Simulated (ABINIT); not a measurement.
# Beyond one shot: AgCl (Pm-3m), part 2 of 3

Aim: iterate the self-energy on AgCl (Pm-3m) and follow the gap from cycle to cycle.

ABINIT 10.8.3; LDA and many-body steps on it, plane waves. Known limits of the many-body steps: not at the basis limit; d shell near the gap, gap tends to lie low; no spin-orbit coupling; coarse k mesh.

So far. Step 4 (G0W0): The gap on the mesh goes from 0.27 eV to 1.74 eV, a correction of +1.47 eV. Step 5 (QSGW, cycle 1): Against G0W0 in ABINIT (4×4×4 mesh, 43 bands, screening to 108.8 eV, Godby-Needs plasmon pole), the gap moves by +0.348 eV.

**6. Screening, 4×4×4 mesh, 43 bands, screening to 108.8 eV**

This step: RPA screening on LDA, plane waves, norm-conserving pseudopotentials.

Contents of run.abi:

```
acell 3*1.0 Angstrom
rprim 
  3.433973000000 0.000000000000 0.000000000000
  0.000000000000 3.433973000000 0.000000000000
  0.000000000000 0.000000000000 3.433973000000
ntypat 2
znucl 47 17
natom 2
typat 1 2
xred 
  0.000000000000 0.000000000000 0.000000000000
  0.500000000000 0.500000000000 0.500000000000
pp_dirpath "pseudos"
pseudos "Ag.upf, Cl.upf"
ecut 39
ngkpt 4 4 4
nshiftk 1
shiftk 0 0 0
kptopt 1
chksymbreak 0
istwfk *1
occopt 1
irdwfk 1
optdriver 3
nband 43
ecuteps 4
inclvkb 2
awtr 1
symchi 1
gwcalctyp 28
mbpt_sciss 1.888 eV
nqptdm 1
qptdm 
  0 0 0
indata_prefix "in"
outdata_prefix "out"
tmpdata_prefix "tmp"
```

The run is started by

```sh
OMP_NUM_THREADS=1 mpirun -n 4 abinit run.abi > log
```

Output:

```text
.Version 10.8.3 of ABINIT. v10.8.2 released Aug 2026.

 Symmetries : space group Pm -3 m (#221); Bravais cP (primitive cubic)
[... echo of the input left out ...]
== DATASET  1 ==================================================================
-   mpi_nproc: 4, omp_nthreads: 1 (-1 if OMP is not activated)

--- !DatasetInfo
iteration_state: {dtset: 1, }
dimensions: {natom: 2, nkpt: 10, mband: 43, nsppol: 1, nspinor: 1, nspden: 1, mpw: 3197, }
cutoff_energies: {ecut:  39.0, pawecutdg:  -1.0, }
electrons: {nelect:   2.60000000E+01, charge:   0.00000000E+00, occopt:   1.00000000E+00, tsmear:   1.00000000E-02, }

 SCREENING: Calculation of the susceptibility and dielectric matrices

 Based on a program developped by R.W. Godby, V. Olevano, G. Onida, and L. Reining.
 Incorporated in ABINIT by V. Olevano, G.-M. Rignanese, and M. Torrent.
.Using double precision arithmetic ; gwpc =  8

[... cell and pseudopotentials left out ...]
--------------------------------------------------------------------------------

 ==== K-mesh for the wavefunctions ====
 Number of points in the irreducible wedge :    10
[... list of points left out ...]
 Together with 48 symmetry operations and time-reversal symmetry
 yields    64 points in the full Brillouin Zone.

 ==== Q-mesh for the screening function ====
 Number of points in the irreducible wedge :    10
[... list of points left out ...]
 Together with 48 symmetry operations and time-reversal symmetry
 yields    64 points in the full Brillouin Zone.

 setmesh: FFT mesh size selected  =    24x   24x   24
          total number of points  =        13824

 vcoul_init : cutoff-mode = AUXILIARY_FUNCTION
 q-points for optical limit:   1
     1)      0.000010    0.000020    0.000030

 Dielectric matrix will be calculated only for some
 selected q points provided by the user through the input variables
 nqptdm and qptdm

- screening: taking advantage of time-reversal symmetry
- Maximum band index for partially occupied states nbvw = 13
- Remaining bands to be divided among processors   nbcw = 30
- Number of bands treated by each node ~7

 rdqps: reading QP wavefunctions of the previous step
        looking for file in_QPS
 file not found, 1st iteration initialized with KS eigenelements

 screening : performing a first self-consistency
 update of the energies in W by a scissor operator
 applying a scissor operator of [eV] :   1.888

 Number of electrons calculated from density =   26.0000; Expected =   26.0000
 average of density, n =  0.095145
 r_s =    1.3589
 omega_plasma =   29.7542 [eV]

 calculating chi0 at frequencies [eV] :
  1    0.000000E+00    0.000000E+00
  2    0.000000E+00    2.975423E+01

--------------------------------------------------------------------------------
  q-point number  1        q = ( 0.000000, 0.000000, 0.000000) [r.l.u.]
--------------------------------------------------------------------------------
[... chi0 elements left out ...]
 For q-point:  0.000010 0.000020 0.000030
  dielectric constant =   5.9543
  dielectric constant without local fields =   6.2628

  Average fulfillment of the sum rule on Im[epsilon] for q-point    1 :     37.10  [%]
[... wings left out ...]
== END DATASET(S) ==============================================================
================================================================================

 -outvars: echo values of variables after computation  --------
           etotal      0.0000000000E+00
            nband          43
             nkpt          10
          spgroup         221
 [... the other variables as echoed above ...]

 Calculation completed.
```

Elapsed: 3.1 s, on 4 MPI ranks of Arm Neoverse V2, shared host; peak memory 0.56 GiB.

Numbers from this step:

```yaml
eps_infinity_with_local_fields_on_this_mesh_along_the_program_s_q_direction: 5.954
the_same_without_local_fields: 6.263
plasma_frequency: 29.75 eV
plane_waves_in_the_screening_matrix: 93
```

This screening uses the functional's bands under a rigid shift, the mean opening of the cycle before.

**7. Screening, 4×4×4 mesh, 43 bands, screening to 108.8 eV**

This step: RPA screening on LDA from quasiparticle energies and orbitals, plane waves, norm-conserving pseudopotentials.

run.abi: that of step 6 with these lines changed.

```diff
@@ -29,7 +29,15 @@
 symchi 1
+irdqps 1
 gwcalctyp 28
-mbpt_sciss 1.888 eV
-nqptdm 1
+nqptdm 9
 qptdm 
-  0 0 0
+  0.2500000000 0.0000000000 0.0000000000
+  0.5000000000 0.0000000000 0.0000000000
+  0.2500000000 0.2500000000 0.0000000000
+  0.5000000000 0.2500000000 0.0000000000
+  0.5000000000 0.5000000000 0.0000000000
+  0.2500000000 0.2500000000 0.2500000000
+  0.5000000000 0.2500000000 0.2500000000
+  0.5000000000 0.5000000000 0.2500000000
+  0.5000000000 0.5000000000 0.5000000000
 indata_prefix "in"
```

Contents of mrgscr.stdin:

```
2
merged
q0_SCR
out_SCR
1
```

The run is started by

```sh
OMP_NUM_THREADS=1 mpirun -n 4 abinit run.abi > log; mrgscr < mrgscr.stdin
```

Output:

```text
.Version 10.8.3 of ABINIT. v10.8.2 released Aug 2026.

 Symmetries : space group Pm -3 m (#221); Bravais cP (primitive cubic)
[... echo of the input left out ...]
== DATASET  1 ==================================================================
-   mpi_nproc: 4, omp_nthreads: 1 (-1 if OMP is not activated)

--- !DatasetInfo
iteration_state: {dtset: 1, }
dimensions: {natom: 2, nkpt: 10, mband: 43, nsppol: 1, nspinor: 1, nspden: 1, mpw: 3197, }
cutoff_energies: {ecut:  39.0, pawecutdg:  -1.0, }
[...]
q-point number  1        q = ( 0.250000, 0.000000, 0.000000) [r.l.u.]
--------------------------------------------------------------------------------
[... chi0 elements left out ...]
  Average fulfillment of the sum rule on Im[epsilon] for q-point    2 :     59.18  [%]

--------------------------------------------------------------------------------
  q-point number  2        q = ( 0.500000, 0.000000, 0.000000) [r.l.u.]
--------------------------------------------------------------------------------
[... chi0 elements left out ...]
  Average fulfillment of the sum rule on Im[epsilon] for q-point    3 :     50.37  [%]

 [... 7 further q-points ...]
```

Elapsed: 6.9 s, on 4 MPI ranks; peak memory 0.54 GiB; 27 s of CPU time.

Numbers from this step:

- plasma frequency: 29.75 eV
- plane waves in the screening matrix: 93

This screening reads the quasiparticle levels of the cycle before.

**8. QSGW, cycle 2**

The corrected levels of the last cycle go back in.

This step: QSGW on LDA, plane waves, norm-conserving pseudopotentials.

run.abi: that of step 7 with these lines changed.

```diff
@@ -23,12 +23,10 @@
 irdwfk 1
-optdriver 3
+optdriver 4
 nband 43
-ecuteps 4
-inclvkb 2
-awtr 1
-symchi 1
-irdqps 1
 gwcalctyp 28
-nqptdm 9
-qptdm 
+ecutsigx 39
+symsigma 0
+nkptgw 10
+kptgw 
+  0.0000000000 0.0000000000 0.0000000000
   0.2500000000 0.0000000000 0.0000000000
@@ -42,2 +40,18 @@
   0.5000000000 0.5000000000 0.5000000000
+bdgw 
+  6 32
+  6 32
+  6 32
+  6 32
+  6 32
+  6 32
+  6 32
+  6 32
+  6 32
+  6 32
+ecuteps 4
+irdscr 1
+ppmodel 1
+irdqps 1
+rhoqpmix 0.3
 indata_prefix "in"
```

The run is started by

```sh
OMP_NUM_THREADS=1 mpirun -n 4 abinit run.abi > log
```

Output:

```text
.Version 10.8.3 of ABINIT. v10.8.2 released Aug 2026.

 Symmetries : space group Pm -3 m (#221); Bravais cP (primitive cubic)
[... echo of the input left out ...]
== DATASET  1 ==================================================================
-   mpi_nproc: 4, omp_nthreads: 1 (-1 if OMP is not activated)

--- !DatasetInfo
iteration_state: {dtset: 1, }
dimensions: {natom: 2, nkpt: 10, mband: 43, nsppol: 1, nspinor: 1, nspden: 1, mpw: 3197, }
cutoff_energies: {ecut:  39.0, pawecutdg:  -1.0, }
[...]
.  kptgw no:  3; Maximum DeltaE = (   0.702   0.004) for band index: 27
[...]
.  kptgw no:  9; Maximum DeltaE = (   0.550  -0.022) for band index: 23
.  kptgw no: 10; Maximum DeltaE = (   0.844   0.040) for band index: 26

== END DATASET(S) ==============================================================
================================================================================

 -outvars: echo values of variables after computation  --------
           etotal      0.0000000000E+00
            nband          43
             nkpt          10
          spgroup         221
 [... the other variables as echoed above ...]

 Calculation completed.
```

The job ended after 1.7 min (4 MPI ranks; peak memory 1.8 GiB).

Numbers from this step:

```
quasiparticle gap on the mesh                         : 2.556 eV
gap of the density functional on the mesh             : 0.2732 eV
k of the valence top                                  : 0.5, 0, 0
k of the conduction bottom                            : 0, 0, 0
least direct quasiparticle gap on the computed points : 4.051 eV
```

Against the cycle before, the gap moves by +0.463 eV.

**9. Screening, 4×4×4 mesh, 43 bands, screening to 108.8 eV**

This step: RPA screening on LDA, plane waves, norm-conserving pseudopotentials.

Contents of run.abi:

```
acell 3*1.0 Angstrom
rprim 
  3.433973000000 0.000000000000 0.000000000000
  0.000000000000 3.433973000000 0.000000000000
  0.000000000000 0.000000000000 3.433973000000
ntypat 2
znucl 47 17
natom 2
typat 1 2
xred 
  0.000000000000 0.000000000000 0.000000000000
  0.500000000000 0.500000000000 0.500000000000
pp_dirpath "pseudos"
pseudos "Ag.upf, Cl.upf"
ecut 39
ngkpt 4 4 4
nshiftk 1
shiftk 0 0 0
kptopt 1
chksymbreak 0
istwfk *1
occopt 1
irdwfk 1
optdriver 3
nband 43
ecuteps 4
inclvkb 2
awtr 1
symchi 1
gwcalctyp 28
mbpt_sciss 2.410 eV
nqptdm 1
qptdm 
  0 0 0
indata_prefix "in"
outdata_prefix "out"
tmpdata_prefix "tmp"
```

Output:

```text
.Version 10.8.3 of ABINIT. v10.8.2 released Aug 2026.

 Symmetries : space group Pm -3 m (#221); Bravais cP (primitive cubic)
[... echo of the input left out ...]
== DATASET  1 ==================================================================
-   mpi_nproc: 4, omp_nthreads: 1 (-1 if OMP is not activated)

--- !DatasetInfo
iteration_state: {dtset: 1, }
dimensions: {natom: 2, nkpt: 10, mband: 43, nsppol: 1, nspinor: 1, nspden: 1, mpw: 3197, }
cutoff_energies: {ecut:  39.0, pawecutdg:  -1.0, }
[...]
[... chi0 elements left out ...]
 For q-point:  0.000010 0.000020 0.000030
  dielectric constant =   5.5859
  dielectric constant without local fields =   5.8745

  Average fulfillment of the sum rule on Im[epsilon] for q-point    1 :     37.81  [%]
[... wings left out ...]
== END DATASET(S) ==============================================================
================================================================================

 -outvars: echo values of variables after computation  --------
           etotal      0.0000000000E+00
            nband          43
             nkpt          10
          spgroup         221
 [... the other variables as echoed above ...]

 Calculation completed.
```

Elapsed: 3.2 s, on 4 MPI ranks; peak memory 0.56 GiB.

Numbers from this step:

* ε∞ with local fields, on this mesh, along the program's q direction: 5.586
* the same without local fields: 5.875
* plasma frequency: 29.75 eV
* plane waves in the screening matrix: 93

This screening uses the functional's bands under a rigid shift, the mean opening of the cycle before.

**10. Screening, 4×4×4 mesh, 43 bands, screening to 108.8 eV**

This step: RPA screening on LDA from quasiparticle energies and orbitals, plane waves, norm-conserving pseudopotentials.

run.abi: that of step 9 with these lines changed.

```diff
@@ -29,7 +29,15 @@
 symchi 1
+irdqps 1
 gwcalctyp 28
-mbpt_sciss 2.410 eV
-nqptdm 1
+nqptdm 9
 qptdm 
-  0 0 0
+  0.2500000000 0.0000000000 0.0000000000
+  0.5000000000 0.0000000000 0.0000000000
+  0.2500000000 0.2500000000 0.0000000000
+  0.5000000000 0.2500000000 0.0000000000
+  0.5000000000 0.5000000000 0.0000000000
+  0.2500000000 0.2500000000 0.2500000000
+  0.5000000000 0.2500000000 0.2500000000
+  0.5000000000 0.5000000000 0.2500000000
+  0.5000000000 0.5000000000 0.5000000000
 indata_prefix "in"
```

mrgscr.stdin is that of step 7.

The run is started by

```sh
OMP_NUM_THREADS=1 mpirun -n 4 abinit run.abi > log; mrgscr < mrgscr.stdin
```

Output:

```text
.Version 10.8.3 of ABINIT. v10.8.2 released Aug 2026.

 Symmetries : space group Pm -3 m (#221); Bravais cP (primitive cubic)
[... echo of the input left out ...]
== DATASET  1 ==================================================================
-   mpi_nproc: 4, omp_nthreads: 1 (-1 if OMP is not activated)

--- !DatasetInfo
iteration_state: {dtset: 1, }
dimensions: {natom: 2, nkpt: 10, mband: 43, nsppol: 1, nspinor: 1, nspden: 1, mpw: 3197, }
cutoff_energies: {ecut:  39.0, pawecutdg:  -1.0, }
[...]
q-point number  1        q = ( 0.250000, 0.000000, 0.000000) [r.l.u.]
--------------------------------------------------------------------------------
[... chi0 elements left out ...]
  Average fulfillment of the sum rule on Im[epsilon] for q-point    2 :     60.30  [%]

--------------------------------------------------------------------------------
  q-point number  2        q = ( 0.500000, 0.000000, 0.000000) [r.l.u.]
--------------------------------------------------------------------------------
[... chi0 elements left out ...]
  Average fulfillment of the sum rule on Im[epsilon] for q-point    3 :     51.34  [%]

 [... 7 further q-points ...]
```

Wall time 7.1 s (4 MPI ranks); peak memory 0.54 GiB.

This step gave:

```
plasma frequency                    : 29.75 eV
plane waves in the screening matrix : 93
```

This screening reads the quasiparticle levels of the cycle before.

**11. QSGW, cycle 3**

This step: QSGW on LDA, plane waves, norm-conserving pseudopotentials.

run.abi: that of step 10 with these lines changed.

```diff
@@ -23,12 +23,10 @@
 irdwfk 1
-optdriver 3
+optdriver 4
 nband 43
-ecuteps 4
-inclvkb 2
-awtr 1
-symchi 1
-irdqps 1
 gwcalctyp 28
-nqptdm 9
-qptdm 
+ecutsigx 39
+symsigma 0
+nkptgw 10
+kptgw 
+  0.0000000000 0.0000000000 0.0000000000
   0.2500000000 0.0000000000 0.0000000000
@@ -42,2 +40,18 @@
   0.5000000000 0.5000000000 0.5000000000
+bdgw 
+  6 32
+  6 32
+  6 32
+  6 32
+  6 32
+  6 32
+  6 32
+  6 32
+  6 32
+  6 32
+ecuteps 4
+irdscr 1
+ppmodel 1
+irdqps 1
+rhoqpmix 0.3
 indata_prefix "in"
```

The run is started by

```sh
OMP_NUM_THREADS=1 mpirun -n 4 abinit run.abi > log
```

Output:

```text
.Version 10.8.3 of ABINIT. v10.8.2 released Aug 2026.

 Symmetries : space group Pm -3 m (#221); Bravais cP (primitive cubic)
[... echo of the input left out ...]
== DATASET  1 ==================================================================
-   mpi_nproc: 4, omp_nthreads: 1 (-1 if OMP is not activated)

--- !DatasetInfo
iteration_state: {dtset: 1, }
dimensions: {natom: 2, nkpt: 10, mband: 43, nsppol: 1, nspinor: 1, nspden: 1, mpw: 3197, }
cutoff_energies: {ecut:  39.0, pawecutdg:  -1.0, }
[...]
.  kptgw no:  3; Maximum DeltaE = (   0.224   0.022) for band index: 27
[...]
.  kptgw no:  9; Maximum DeltaE = (  -0.134   0.056) for band index: 27
.  kptgw no: 10; Maximum DeltaE = (   0.201  -0.015) for band index: 22

== END DATASET(S) ==============================================================
================================================================================

 -outvars: echo values of variables after computation  --------
           etotal      0.0000000000E+00
            nband          43
             nkpt          10
          spgroup         221
 [... the other variables as echoed above ...]

 Calculation completed.
```

Elapsed: 1.7 min, on 4 MPI ranks; peak memory 1.8 GiB; 6.8 min of CPU time.

Numbers from this step:

```yaml
quasiparticle_gap_on_the_mesh: 2.765 eV
gap_of_the_density_functional_on_the_mesh: 0.2732 eV
k_of_the_valence_top: 0.5, 0, 0
k_of_the_conduction_bottom: 0, 0, 0
least_direct_quasiparticle_gap_on_the_computed_points: 4.197 eV
```

Against the cycle before, the gap moves by +0.209 eV.

**12. Screening, 4×4×4 mesh, 43 bands, screening to 108.8 eV**

This step: RPA screening on LDA, plane waves, norm-conserving pseudopotentials.

Contents of run.abi:

```
acell 3*1.0 Angstrom
rprim 
  3.433973000000 0.000000000000 0.000000000000
  0.000000000000 3.433973000000 0.000000000000
  0.000000000000 0.000000000000 3.433973000000
ntypat 2
znucl 47 17
natom 2
typat 1 2
xred 
  0.000000000000 0.000000000000 0.000000000000
  0.500000000000 0.500000000000 0.500000000000
pp_dirpath "pseudos"
pseudos "Ag.upf, Cl.upf"
ecut 39
ngkpt 4 4 4
nshiftk 1
shiftk 0 0 0
kptopt 1
chksymbreak 0
istwfk *1
occopt 1
irdwfk 1
optdriver 3
nband 43
ecuteps 4
inclvkb 2
awtr 1
symchi 1
gwcalctyp 28
mbpt_sciss 2.575 eV
nqptdm 1
qptdm 
  0 0 0
indata_prefix "in"
outdata_prefix "out"
tmpdata_prefix "tmp"
```

Output:

```text
.Version 10.8.3 of ABINIT. v10.8.2 released Aug 2026.

 Symmetries : space group Pm -3 m (#221); Bravais cP (primitive cubic)
[... echo of the input left out ...]
== DATASET  1 ==================================================================
-   mpi_nproc: 4, omp_nthreads: 1 (-1 if OMP is not activated)

--- !DatasetInfo
iteration_state: {dtset: 1, }
dimensions: {natom: 2, nkpt: 10, mband: 43, nsppol: 1, nspinor: 1, nspden: 1, mpw: 3197, }
cutoff_energies: {ecut:  39.0, pawecutdg:  -1.0, }
[...]
[... chi0 elements left out ...]
 For q-point:  0.000010 0.000020 0.000030
  dielectric constant =   5.4827
  dielectric constant without local fields =   5.7656

  Average fulfillment of the sum rule on Im[epsilon] for q-point    1 :     38.03  [%]
[... wings left out ...]
== END DATASET(S) ==============================================================
================================================================================

 -outvars: echo values of variables after computation  --------
           etotal      0.0000000000E+00
            nband          43
             nkpt          10
          spgroup         221
 [... the other variables as echoed above ...]

 Calculation completed.
```

Run time: 3.1 s. Hardware: 4 MPI ranks; peak memory 0.56 GiB; 12 s of CPU time.

This step gave:

```
ε∞ with local fields, on this mesh, along the program's q direction : 5.483
the same without local fields                                       : 5.766
plasma frequency                                                    : 29.75 eV
plane waves in the screening matrix                                 : 93
```

This screening uses the functional's bands under a rigid shift, the mean opening of the cycle before.

**13. Screening, 4×4×4 mesh, 43 bands, screening to 108.8 eV**

This step: RPA screening on LDA from quasiparticle energies and orbitals, plane waves, norm-conserving pseudopotentials.

run.abi: that of step 12 with these lines changed.

```diff
@@ -29,7 +29,15 @@
 symchi 1
+irdqps 1
 gwcalctyp 28
-mbpt_sciss 2.575 eV
-nqptdm 1
+nqptdm 9
 qptdm 
-  0 0 0
+  0.2500000000 0.0000000000 0.0000000000
+  0.5000000000 0.0000000000 0.0000000000
+  0.2500000000 0.2500000000 0.0000000000
+  0.5000000000 0.2500000000 0.0000000000
+  0.5000000000 0.5000000000 0.0000000000
+  0.2500000000 0.2500000000 0.2500000000
+  0.5000000000 0.2500000000 0.2500000000
+  0.5000000000 0.5000000000 0.2500000000
+  0.5000000000 0.5000000000 0.5000000000
 indata_prefix "in"
```

mrgscr.stdin is that of step 10.

The run is started by

```sh
OMP_NUM_THREADS=1 mpirun -n 4 abinit run.abi > log; mrgscr < mrgscr.stdin
```

Output:

```text
.Version 10.8.3 of ABINIT. v10.8.2 released Aug 2026.

 Symmetries : space group Pm -3 m (#221); Bravais cP (primitive cubic)
[... echo of the input left out ...]
== DATASET  1 ==================================================================
-   mpi_nproc: 4, omp_nthreads: 1 (-1 if OMP is not activated)

--- !DatasetInfo
iteration_state: {dtset: 1, }
dimensions: {natom: 2, nkpt: 10, mband: 43, nsppol: 1, nspinor: 1, nspden: 1, mpw: 3197, }
cutoff_energies: {ecut:  39.0, pawecutdg:  -1.0, }
[...]
q-point number  1        q = ( 0.250000, 0.000000, 0.000000) [r.l.u.]
--------------------------------------------------------------------------------
[... chi0 elements left out ...]
  Average fulfillment of the sum rule on Im[epsilon] for q-point    2 :     60.45  [%]

--------------------------------------------------------------------------------
  q-point number  2        q = ( 0.500000, 0.000000, 0.000000) [r.l.u.]
--------------------------------------------------------------------------------
[... chi0 elements left out ...]
  Average fulfillment of the sum rule on Im[epsilon] for q-point    3 :     51.55  [%]

 [... 7 further q-points ...]
```

It took 6.9 s on 4 MPI ranks; peak memory 0.54 GiB; 27 s of CPU time.

This step gave:

```
plasma frequency                    : 29.75 eV
plane waves in the screening matrix : 93
```

This screening reads the quasiparticle levels of the cycle before.

[end of part 2 of 3]

[Paths, hosts, dates, memory and timing lines, banners, echoed tables and standing remarks are left out of the program output.]

[Logs are printed without paths, hosts, clocks, repeated set-up lines and the standing remarks that a program may print on its own settings, such as how far it seeks lower states.]

[Runs of the session that timed out or met a known fault of the program may be left out.]

[Hosts, paths, dates, database ids (printed as entryN), source tags and the programs' standing remarks are cut or masked in the printed files.]

[G0W0 gaps are taken among the corrected bands and points alone; a level outside them can change the order at an edge.]

[Where the unnamed code stands beside ABINIT at settings called matched, ABINIT's density can come from a denser mesh and the files from another edition; pairs whose starting gaps differed by over 0.03 eV were left out, so agreement reads better than it is.]
